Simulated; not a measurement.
# The CdS/CdSe superlattice along [001]: levels across the interface, part 3 of 3

How do the two sides of the CdS/CdSe superlattice along [001] line up? Spin–orbit coupling is left out of the bands throughout.

DFT, LDA, plane-wave PAW, scalar-relativistic; PAW set soft_1.

So far: The starting structure; Relaxation; Layer-resolved bands, DOS and potential.

### Step 3. Layer-resolved bands, DOS and potential (continued)

Shapes are the site's partial DOS without matrix elements, which overweights lines from ligand s bands. Emission peaks, by row:

```csv
line,energy (eV),height (%)
S K-beta,-7.927,15.74
S K-beta,-4.277,46.66
S K-beta,-1.677,100
"S K-beta, E along x",-7.927,17.03
"S K-beta, E along x",-4.327,51.45
"S K-beta, E along x",-1.727,100
"S K-beta, E along y",-7.927,17.03
"S K-beta, E along y",-4.327,51.45
"S K-beta, E along y",-1.727,100
"S K-beta, E along z",-7.877,13.25
"S K-beta, E along z",-4.077,38.8
"S K-beta, E along z",-1.477,101.4
"S L2,3",-12.28,100
"S L2,3",-7.177,9.936
Se K-beta valence,-1.577,100
"Se K-beta valence, E along x",-1.577,99.31
"Se K-beta valence, E along y",-1.577,99.31
"Se K-beta valence, E along z",-1.527,101.4
Se L3-N1,-12.43,100
Se L3-N1,-7.327,9.216
```

Recipe: projected DOS times atomic cross section and asymmetry factor (linear light, 10° from the polarisation), occupied states only, Fermi edge at 20 K, a Lorentzian width of 0.2 eV growing by 0.05 eV per eV of binding energy, and a resolution of 0.15 eV. Curves are cut 10 eV under the photon energy, above any shell that the free atom's threshold puts out of reach, or at the lower edge of the window: 11.2 eV at 21.2 eV, 14.6 eV at 150 eV, 14.6 eV at 1486.7 eV, 14.6 eV at 5950 eV and 14.6 eV at 8047.8 eV. A star in tables and legends marks shells that hold the states left over by the projection (1.1 % of the filled ones), a stand-in for orbitals that the files don't project on. Matrix elements of the solid and inelastic losses aren't modelled, nor non-dipole terms, which matter above 3 keV.

How the area divides among the shells (%):

```csv
shell,21.2 eV,150 eV,1486.7 eV,5950 eV,8047.8 eV
Cd 5s,0.0,2.7,1.2,5.9,8.3
Cd 4d,27.7,16.3,82.2,56.8,47.0
S 3s,0.0,17.1,3.8,8.9,10.4
S 3p,25.2,43.5,1.9,0.9,0.8
Se 4s,0.0,10.4,4.3,17.5,23.4
Se 4p,46.8,10.0,6.4,9.8,9.8
```

Regions along c: CdS middle from 2.6 to 6.5 Å, CdSe middle from 13.3 to 17.4 Å.

The largest force component on a free atom is 0.027 eV/Å, so the atoms are at rest for these settings too.

### Step 4. An end member: CdS

System of this step: CdS. Symmetry: I-4m2, No. 119, tetragonal system. Conventional cell: a = 4.342 Å, b = 4.342 Å, c = 5.495 Å, α = 90.00°, β = 90.00°, γ = 90.00°. Cd has 4 S at 2.57 Å nearest. Nearest to S lie 4 Cd at 2.57 Å. Farther neighbours and most contacts between anions are not listed.

The pure end member fixes one end of the scale.

Contents of input.yaml:

```yaml
crystal:
  lattice:
    - [4.3420191692, 0.0, 0.0]
    - [0.0, 4.3420191692, 0.0]
    - [0.0, 0.0, 5.4947033631]
  atoms:
    - { symbol: Cd, position: [0.0, 0.0, 0.0] }
    - { symbol: S, position: [0.5, 0.0, 0.25] }
    - { symbol: Cd, position: [0.5, 0.5, 0.5] }
    - { symbol: S, position: [0.0, 0.5, 0.75] }
kpoints:
  mp_grid: { grid: [8, 8, 6] }
scf:
  occupations: { method: fermi_dirac, width: 0.02 }
  n_extra_bands: 8
hamiltonian:
  xc: lda
  pseudopotentials: { kind: paw, paw: { folder: soft_1 }, xc_functional: pbe }
output:
  forces: true
  stress: true
  write_potential: true
  volumetric_format: []
  dos:
    projected: true
    de: 0.05
    e_range: [-30, 12]
    nscf_kmesh: { grid: [10, 10, 8] }
```

The run is started by

```sh
dft run input.yaml --threads 4 --pin off --max-ram 11264MiB --backend cpu --events-out ev --progress --plain --runs-dir out
```

Numbers of over 12 decimals in the logs are rounded to 6 here.

The program printed:

```text
[...]
Crystal: 4 atoms, lattice volume = 103.592 Å³
Basis set: ecut = 420 eV, 2059 PW (Γ)
Bands: 34, of which v1, the nominal top of the filled ones, is band 26 counted from 1 (25 counted from 0)
Symmetry: 16 space group operations
[...]
k-points: 60 of 384 (time reversal used)
[...]
SCF iter   1: F=—  HF=-17977.334290 eV  |F-HF|=—  |Δ(HF+E_count)|=         —  Δρ=2.28e-2  dr2=4.30e-1  ethr=3.10e-3  ⟨swp⟩=7.5  Hψ=9335  notcnv=0
[...]
SCF iter   8: F=-17977.215711 eV  HF=-17977.215711 eV  |F-HF|=1.86e-9  |Δ(HF+E_count)|=   4.37e-8  Δρ=1.57e-6  dr2=3.81e-9  ethr=1.77e-10  ⟨swp⟩=6.8  Hψ=11691  notcnv=0
SCF 1 converged in 8 iterations: F = -17977.215711 eV  dr2 = 3.81e-9
[...]
SCF converged after 8 iterations
Free energy (F): -17977.215711 eV
[...]
Internal energy: -17977.215711 eV  (E = F + TS)
E sigma→0 (E₀):  -17977.215711 eV
Fermi energy:    6.478004 eV
[...]
--- Stress (GPa, compression-positive) ---
       -5.724525       0.000000      -0.000000
        0.000000      -5.724525      -0.000000
       -0.000000       0.000000      -3.329025
  P = ⅓ Tr σ = -4.9260 GPa (-49.260 kbar)
--- Band table (eV; the first three rows and the last of 60) ---
  k-point 0: bands = [... 22 lower, 3.9919, 5.9185, 5.9185, 6.1892, 6.7668, 9.2264, 9.4885, 12.4382, ... 4 higher]
  k-point 1: bands = [... 22 lower, 4.1079, 5.4689, 5.7686, 5.7686, 7.5767, 9.3397, 9.5935, 11.9810, ... 4 higher]
  k-point 2: bands = [... 22 lower, 4.4305, 4.6378, 5.3807, 5.3807, 8.6102, 9.6870, 9.7304, 11.1087, ... 4 higher]
  k-point 59: bands = [... 22 lower, 3.8651, 3.8651, 4.0172, 4.0172, 11.2744, 11.2744, 11.5839, 11.5839, ... 4 higher]
```

The job ended after 19 s (4 threads of Intel Xeon at 2.50GHz (Skylake/Cascade Lake), shared host; peak memory 0.51 GiB).

This step gave:

- free energy: -17977.2157 eV
- Fermi energy: 6.478 eV
- symmetry operations: 16
- pressure: -4.926 GPa
- gap on the k-mesh: 0.5776 eV
- share of occupied states in no projected shell: 0.0113 of the occupied states in the window

The DOS has structure finer than the step of the table below, so its rows give means over 1 eV, whole bins alone (the curve runs from -13.7 to 6.56 eV). Peaks (eV: height): total -11.7: 15.3, -7.6: 46.2, -7.3: 54.7, -4.0: 6.57; Cd 4d -7.6: 43.4, -7.3: 54.3; S 3p -7.6: 2.65, -4.0: 4.10, -1.6: 4.57, 3.6: 0.704; S 3s -11.7: 13.3; Cd 5s -11.8: 1.06, -4.0: 2.14, 3.6: 1.27.

* holds the states left over by the projection beside any projected weight of its own. DOS against E, zero at the valence-band maximum; means over each step; values in states/eV/cell:

```csv
E (eV),total,Cd 4d,S 3p,S 3s,Cd 5s,Cd 5p*
-13,0,0,0,0,0,0
-12,4.00,0.300,0.00368,3.34,0.338,0.0156
-11,0,0,0,0,0,0
-10,0,0,0,0,0,0
-9,0,0,0,0,0,0
-8,8.00,7.54,0.431,0.00484,0.0227,0.00802
-7,12.0,11.5,0.154,0.220,0.0723,0.0151
-6,0,0,0,0,0,0
-5,0,0,0,0,0,0
-4,2.73,0.0896,1.71,0.0707,0.822,0.0331
-3,1.07,0.0699,0.690,0.0701,0.214,0.0249
-2,3.92,0.183,3.41,0.0386,0.102,0.183
-1,3.93,0.218,3.52,0.0147,0.0349,0.143
0,0.361,0.0242,0.327,7.2e-4,0.00147,0.00718
1,0.0318,2.9e-4,0.00769,0.00644,0.0169,4.7e-4
2,0.277,0.00146,0.0762,0.0400,0.144,0.0156
3,1.57,0.00372,0.380,0.109,0.743,0.336
4,2.41,0.00577,0.515,0.0533,0.871,0.965
5,2.34,0.00488,0.282,0.00579,0.308,1.74
6,2.51,0.00392,0.106,0.00339,0.0661,2.33
```

From the valence-band maximum. Planar mean, electrostatic potential against z:

z (Å), planar mean, electrostatic potential (eV) and a bar from the least value:
```
     0.00      -1.32 ########
     0.14      -1.23 ###########
     0.41      -0.76 ##########################
     0.55      -0.62 ##############################
     0.69      -0.74 ##########################
     0.96      -1.30 #########
     1.10      -1.46 ####
     1.24      -1.57 #
     1.51      -1.57 #
     1.65      -1.46 ####
     1.79      -1.30 #########
     2.06      -0.74 ##########################
     2.20      -0.62 ##############################
     2.34      -0.76 ##########################
     2.61      -1.23 ###########
     2.75      -1.32 ########
     3.02      -1.01 ##################
     3.16      -0.76 ##########################
     3.30      -0.62 ##############################
     3.57      -1.04 #################
     3.71      -1.30 #########
     3.85      -1.46 ####
     4.12      -1.60 
     4.26      -1.57 #
     4.40      -1.46 ####
     4.67      -1.04 #################
     4.81      -0.74 ##########################
     4.95      -0.62 ##############################
     5.22      -1.01 ##################
     5.36      -1.23 ###########
```

The spectra weight each projected shell by its atomic cross section (Dirac–Hartree–Slater) and angular factor, for linear light with the analyser at 0° from the polarisation. Broadening, on top of any smearing of the DOS itself: a Gaussian of 0.15 eV and a Lorentzian of 0.1 eV plus 0.05 times the binding energy (full widths), Fermi edge at 300 K. Curves are cut 10 eV under the photon energy, above any shell that the free atom's threshold puts out of reach, or at the lower edge of the window: 10.8 eV at 21.2 eV, 13.8 eV at 150 eV, 13.8 eV at 1486.7 eV and 13.8 eV at 9251.7 eV. Dipole terms alone, which is rough above 3 keV; no background, satellites or final-state effects.

Share of each shell in the spectrum's area (%), by photon energy:

```csv
shell,21.2 eV,150 eV,1486.7 eV,9251.7 eV
Cd 5s,0.0,1.9,1.3,12.8
Cd 4d,34.7,10.8,86.4,55.4
S 3s,0.0,24.8,8.1,29.6
S 3p,64.9,62.4,4.1,1.8
```

Cross sections used, in Mb an electron:

```csv
shell,21.2 eV,150 eV,1486.7 eV,9251.7 eV
Cd 5s,0.0084,0.012,3.6e-4,1.0e-5
Cd 4d,0.96,0.037,0.0026,6.4e-6
S 3s,-,0.067,9.8e-4,1.0e-5
S 3p,1.1,0.071,2.5e-4,5.0e-7
```

### Step 5. An end member: CdSe

System of this step: CdSe. Symmetry: F-43m, No. 216, cubic system. Conventional cell: a = 6.141 Å, b = 6.141 Å, c = 6.141 Å, α = 90.00°, β = 90.00°, γ = 90.00°. Nearest to Cd lie 4 Se at 2.66 Å. Se has 4 Cd at 2.66 Å nearest. Farther neighbours and most contacts between anions are not listed.

The pure end member fixes one end of the scale.

input.yaml, the sections that differ from step 4:

```yaml
crystal:
  lattice:
    - [4.3420191692, 0.0, 0.0]
    - [0.0, 4.3420191692, 0.0]
    - [0.0, 0.0, 6.1405423972]
  atoms:
    - { symbol: Cd, position: [0.0, 0.0, 0.0] }
    - { symbol: Se, position: [0.5, 0.0, 0.25] }
    - { symbol: Cd, position: [0.5, 0.5, 0.5] }
    - { symbol: Se, position: [0.0, 0.5, 0.75] }
# kpoints, scf, hamiltonian, output: as in step 4
```

The program printed:

```text
[...]
Crystal: 4 atoms, lattice volume = 115.768 Å³
Basis set: ecut = 420 eV, 2277 PW (Γ)
Bands: 44, of which v1, the nominal top of the filled ones, is band 36 counted from 1 (35 counted from 0)
Symmetry: 16 space group operations
[...]
k-points: 60 of 384 (time reversal used)
[...]
SCF iter   1: F=—  HF=-27005.597857 eV  |F-HF|=—  |Δ(HF+E_count)|=         —  Δρ=4.68e-2  dr2=2.72e0  ethr=3.10e-3  ⟨swp⟩=6.6  Hψ=9680  notcnv=0
[...]
SCF iter   8: F=-27004.524857 eV  HF=-27004.524857 eV  |F-HF|=1.65e-8  |Δ(HF+E_count)|=   5.63e-7  Δρ=4.72e-6  dr2=2.48e-8  ethr=1.39e-10  ⟨swp⟩=14.2  Hψ=22912  notcnv=0
SCF 1 converged in 8 iterations: F = -27004.524857 eV  dr2 = 2.48e-8
[...]
SCF converged after 8 iterations
Free energy (F): -27004.524857 eV
[...]
Internal energy: -27004.524854 eV  (E = F + TS)
E sigma→0 (E₀):  -27004.524856 eV
Entropy (-TS):   -0.000003 eV (-0.001 meV/atom)
Fermi energy:    6.720258 eV
[...]
--- Stress (GPa, compression-positive) ---
       -3.257831       0.000000       0.000000
        0.000000      -3.257831      -0.000000
        0.000000      -0.000000      -3.263550
  P = ⅓ Tr σ = -3.2597 GPa (-32.597 kbar)
--- Band table (eV; the first three rows and the last of 60) ---
  k-point 0: bands = [... 32 lower, 4.7857, 6.5701, 6.5702, 6.5702, 6.8451, 9.5669, 10.1490, 12.3762, ... 4 higher]
  k-point 1: bands = [... 32 lower, 4.8844, 5.7059, 6.4165, 6.4165, 7.7651, 9.6658, 10.1849, 12.0041, ... 4 higher]
  k-point 2: bands = [... 32 lower, 5.1640, 5.1640, 6.0342, 6.0342, 8.7910, 9.8778, 10.2545, 11.2923, ... 4 higher]
  k-point 59: bands = [... 32 lower, 4.4056, 4.4056, 4.4338, 4.4338, 11.3443, 11.3443, 11.6285, 11.6285, ... 4 higher]
```

Elapsed: 35 s, on 4 threads; peak memory 0.61 GiB; 1.8 min of CPU time.

This step gave:

```
free energy                                    : -27004.5249 eV
Fermi energy                                   : 6.720 eV
pressure                                       : -3.260 GPa
gap on the k-mesh                              : 0.2748 eV
share of occupied states in no projected shell : 0.0108 of the occupied states in the window
```

From the valence-band maximum. The planar mean, electrostatic potential by z:

z (Å), planar mean, electrostatic potential (eV) and a bar from the least value:
```
     0.00      -1.46 
     0.14      -1.36 #
     0.27      -1.10 ####
     0.55      -0.46 ############
     0.68      -0.33 #############
     0.82      -0.24 ##############
     0.96      -0.03 #################
     1.09       0.29 #####################
     1.36       0.93 ############################
     1.50       1.10 ##############################
     1.64       1.04 #############################
     1.77       0.79 ##########################
     1.91       0.45 ######################
     2.05       0.13 ###################
     2.32      -0.29 ##############
     2.46      -0.37 #############
     2.59      -0.59 ##########
     2.73      -0.93 ######
     2.87      -1.24 ###
     3.14      -1.44 
     3.27      -1.24 ###
     3.41      -0.93 ######
     3.55      -0.59 ##########
     3.68      -0.37 #############
     3.96      -0.15 ###############
     4.09       0.13 ###################
     4.23       0.45 ######################
     4.37       0.79 ##########################
     4.50       1.04 #############################
     4.64       1.10 ##############################
     4.91       0.62 ########################
     5.05       0.29 #####################
     5.19      -0.03 #################
     5.32      -0.24 ##############
     5.46      -0.33 #############
     5.73      -0.75 ########
     5.87      -1.10 ####
     6.00      -1.36 #
```

The spectra weight each projected shell by its atomic cross section (Dirac–Hartree–Slater) and angular factor, for unpolarised light with the analyser at 54.7° from the beam. Broadening, on top of any smearing of the DOS itself: a Gaussian of 0.15 eV and a Lorentzian of 0.2 eV plus 0.05 times the binding energy (full widths), Fermi edge at 77 K. Curves are cut 10 eV under the photon energy, above any shell that the free atom's threshold puts out of reach, or at the lower edge of the window: 11.1 eV at 21.2 eV, 14 eV at 40.8 eV, 14 eV at 60 eV, 14 eV at 1486.7 eV and 14 eV at 9251.7 eV. Dipole terms alone, which is rough above 3 keV; no background, satellites or final-state effects.

How the area divides among the shells (%):

```csv
shell,21.2 eV,40.8 eV,60 eV,1486.7 eV,9251.7 eV
Cd 5s,0.0,0.1,0.1,1.0,6.0
Cd 4d,47.7,97.6,98.0,81.3,44.5
Se 4s,0.0,0.4,0.8,6.5,32.0
Se 4p,52.1,2.0,1.0,11.1,17.3
```

Cross sections used, in Mb an electron:

```csv
shell,21.2 eV,40.8 eV,60 eV,1486.7 eV,9251.7 eV
Cd 5s,0.0084,0.029,0.029,3.6e-4,1.0e-5
Cd 4d,0.96,3.6,2.1,0.0026,6.4e-6
Se 4s,-,0.075,0.091,0.0011,2.4e-5
Se 4p,2.0,0.14,0.044,6.9e-4,4.9e-6
```

### Step 6. What came out

In words: No offset is given: the bulk runs kept a spacing along [001] that differs by 7.4 % from that of the relaxed layers, so they aren't the layers' strain state. A full set of core levels wasn't obtained in this session. At 21.2 eV the valence spectrum has its highest listed peaks within 10.8 eV at 1.5 eV (Se 4p), 4.2 eV (Se 4p) and 7.8 eV (Cd 4d). At 1486.7 eV the valence spectrum has its highest listed peak within 13 eV at 7.7 eV (Cd 4d). The shell named is the one with most of the intensity, cross sections included, not always the one with most states there. In the main run, from 1486.7 eV towards hard X-rays the Se 4s share grows by 19 points, as its cross section falls more slowly with photon energy than those of the shells it gains on. Semilocal functionals put filled localised shells such as Cd 4d too near the top of the filled states. Spin–orbit coupling is left out, which matters for the heavy atoms here.

[Logs are printed without paths, hosts, clocks, repeated set-up lines and the standing remarks that a program may print on its own settings, such as how far it seeks lower states.]

[Hosts, paths, dates, database ids (printed as entryN), source tags and the programs' standing remarks are cut or masked in the printed files.]

[Maps of the electrostatic potential energy from the program leave out the sawtooth potential of an applied field or a dipole correction, so their vacuum need not be flat; work functions include it.]
